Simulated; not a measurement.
**Second-order optical response of GaAs**

How strongly does GaAs double the frequency of light?

Program: an electronic-structure code. Level of theory: DFT, PBE, plane-wave PAW, default files, scalar-relativistic, independent-particle optical response without local fields. Results are calculated unless marked as measured.

This is a report of a sequence of runs, with most program output left out.

## 1. The structure

It takes space group F-43m (No. 216, cubic). The conventional cell has a = 5.654 Å, b = 5.654 Å, c = 5.654 Å, α = 90.00°, β = 90.00°, γ = 90.00°. Nearest to As lie 4 Ga at 2.45 Å. Nearest to Ga lie 4 As at 2.45 Å. Farther neighbours are not listed.

## 2. Ground state and bands

First the ground state: is it a metal or has it a gap?

This step: DFT, PBE, plane-wave PAW, default files, scalar-relativistic, ground state.

File input.yaml:

```yaml
crystal:
  lattice:
    - [0.0, 2.82685, 2.82685]
    - [2.82685, 0.0, 2.82685]
    - [2.82685, 2.82685, 0.0]
  atoms:
    - { symbol: As, position: [0.75, 0.75, 0.75] }
    - { symbol: Ga, position: [0.0, 0.0, 0.0] }
kpoints:
  mp_grid: { grid: [7, 7, 7] }
  band_path:
    path:
      - [[0.0, 0.0, 0.0], [0.5, 0.0, 0.5], [0.5, 0.25, 0.75], [0.375, 0.375, 0.75], [0.0, 0.0, 0.0], [0.5, 0.5, 0.5], [0.625, 0.25, 0.625], [0.5, 0.25, 0.75], [0.5, 0.5, 0.5], [0.375, 0.375, 0.75]]
      - [[0.625, 0.25, 0.625], [0.5, 0.0, 0.5]]
    npoints: 7
scf:
  occupations: { method: fermi_dirac, width: 0.05 }
  n_extra_bands: 6
hamiltonian:
  xc: pbe
  pseudopotentials: { kind: paw }
output:
  forces: true
  stress: true
  populations: true
  write_bands: true
  write_density: true
  write_potential: true
  elf: true
  volumetric_format: npy
```

Run with:

```console
> dft run input.yaml --threads 4 --pin off --max-ram 8192MiB --backend cpu --events-out ev --progress --plain --runs-dir out
```

Run time: 1.9 s. Hardware: 4 threads of Arm Neoverse V1, shared host; peak memory 0.34 GiB; 5.4 s of CPU time.

Numbers from this step:

| Quantity | Value |
| --- | --- |
| free energy | -8639.8282 eV |
| Fermi energy | 8.472 eV |
| gap by band count | 0.5149 eV |
| electrons | 28 |
| symmetry operations | 24 |
| pressure | 3.262 GPa |
| volume | 45.18 Å³ |
| gap on the path | 0.5149 eV |
| least direct gap on the path | 0.5149 eV |

There is a gap, 0.51 eV on the path. The cell is left with a pressure of 3.3 GPa, as it stands unrelaxed at this level.

## 3. Spectrum

With the density converged, the vertical transitions are summed over the zone.

This step: DFT, PBE, plane-wave PAW, default files, scalar-relativistic, independent-particle optical response without local fields.

input.yaml, the sections that differ from step 2:

```yaml
kpoints:
  mp_grid: { grid: [7, 7, 7] }
scf:
  occupations: { method: fixed }
output:
  optics:
    e_range: [0, 20]
    de: 0.05
    sigma: 0.1
    nscf_kmesh: { grid: [10, 10, 10] }
    bands: { spectra_wanted_up_to: 20 }
# crystal, hamiltonian: as in step 2
```

Wall time 12 s (4 threads); peak memory 0.7 GiB; 44 s of CPU time.

This step gave:

```
electronic dielectric constant ε∞, mean over x, y and z (by symmetry where fewer were run)                                                          : 14.19
absorption onset, first axis (α over 10⁴ cm⁻¹, or the direct gap if that lies higher)                                                               : 0.6953 eV
main peak of Im epsilon, first axis                                                                                                                 : 4.241 eV
centre of weight of the strongest loss peak in the window                                                                                           : 15.76 eV
photocurrent from vertical transitions in a film 500 nm thick on a perfect mirror (two passes), AM1.5G, no front reflection, all carriers collected : 58.83 mA/cm²
least direct gap on the mesh                                                                                                                        : 0.5148 eV
bands summed                                                                                                                                        : 38
spectra valid up to                                                                                                                                 : 31.14 eV
program's estimate of the k-sum error in Im epsilon                                                                                                 : 0.3 %
electrons in the f-sum                                                                                                                              : 10.37
```

The Im ε, any direction has structure finer than the step of the table below, so its rows give means over 1 eV, whole bins alone (the curve runs from 0 to 20 eV). Peaks (eV: height): 2.2: 17.2, 4.2: 38.5.

Table of Im ε, any direction by photon energy; means over each step:

photon energy (eV), Im ε, any direction and a bar:
```
        1        1.5 ##
        2        8.7 ###########
        3       11.6 ###############
        4       22.9 ##############################
        5       12.2 ################
        6        8.4 ###########
        7        4.0 #####
        8        2.4 ###
        9        2.0 ##
       10        1.2 #
       11        0.9 #
       12        0.6 
       13        0.4 
       14        0.4 
       15        0.3 
       16        0.2 
       17        0.3 
       18        0.2 
       19        0.2
```

## 4. Second-order susceptibility

Perturbation theory gives the static χ(2) as a third derivative of the energy, with local fields and without empty bands; it vanishes with a centre of inversion.

This step: DFT, PBE, plane-wave PAW, default files, scalar-relativistic, static second-order response by perturbation theory.

input.yaml, the sections that differ from step 3:

```yaml
dielectric:
  raman: true
# crystal, kpoints, scf, hamiltonian: as in step 3
# output: removed
```

The job ended after 2.2 min (4 threads; peak memory 1.1 GiB).

This step gave:

* largest chi(2) component at low energy: 389.4 pm/V

Static second-order susceptibility; symmetry ties some of these components together. Chi2, by row:

| component | χ(2) (pm/V) | d (pm/V) |
| --- | --- | --- |
| xyz | -389.4 | -194.7 |

## 5. What came out

- gap on the path: 0.515 eV
- least direct gap on the path: 0.515 eV
- electronic dielectric constant ε∞, mean over x, y and z (by symmetry where fewer were run) (independent particles): 14.2
- absorption onset, first axis (α over 10⁴ cm⁻¹, or the direct gap if that lies higher): 0.695 eV
- main peak of Im epsilon, first axis: 4.24 eV
- centre of weight of the strongest loss peak in the window, first axis: 15.8 eV
- photocurrent from vertical transitions in a film 500 nm thick on a perfect mirror (two passes), AM1.5G, no front reflection, all carriers collected: 58.8 mA/cm²
- largest chi(2) component at low energy (second-order susceptibility): 389 pm/V

In words: The largest component at low energy is 389 pm/V. In the base spectrum excitons and phonon-assisted transitions are missing, and so are local fields; PBE gaps are as a rule too small, which pulls the onset down and ε∞ up. In the base run ε includes the program's bounded estimate of what the bands above those summed add.

[Logs are printed without paths, hosts, clocks, repeated set-up lines and the standing remarks that a program may print on its own settings, such as how far it seeks lower states.]

[Hosts, paths, dates, database ids (printed as entryN), source tags and the programs' standing remarks are cut or masked in the printed files.]
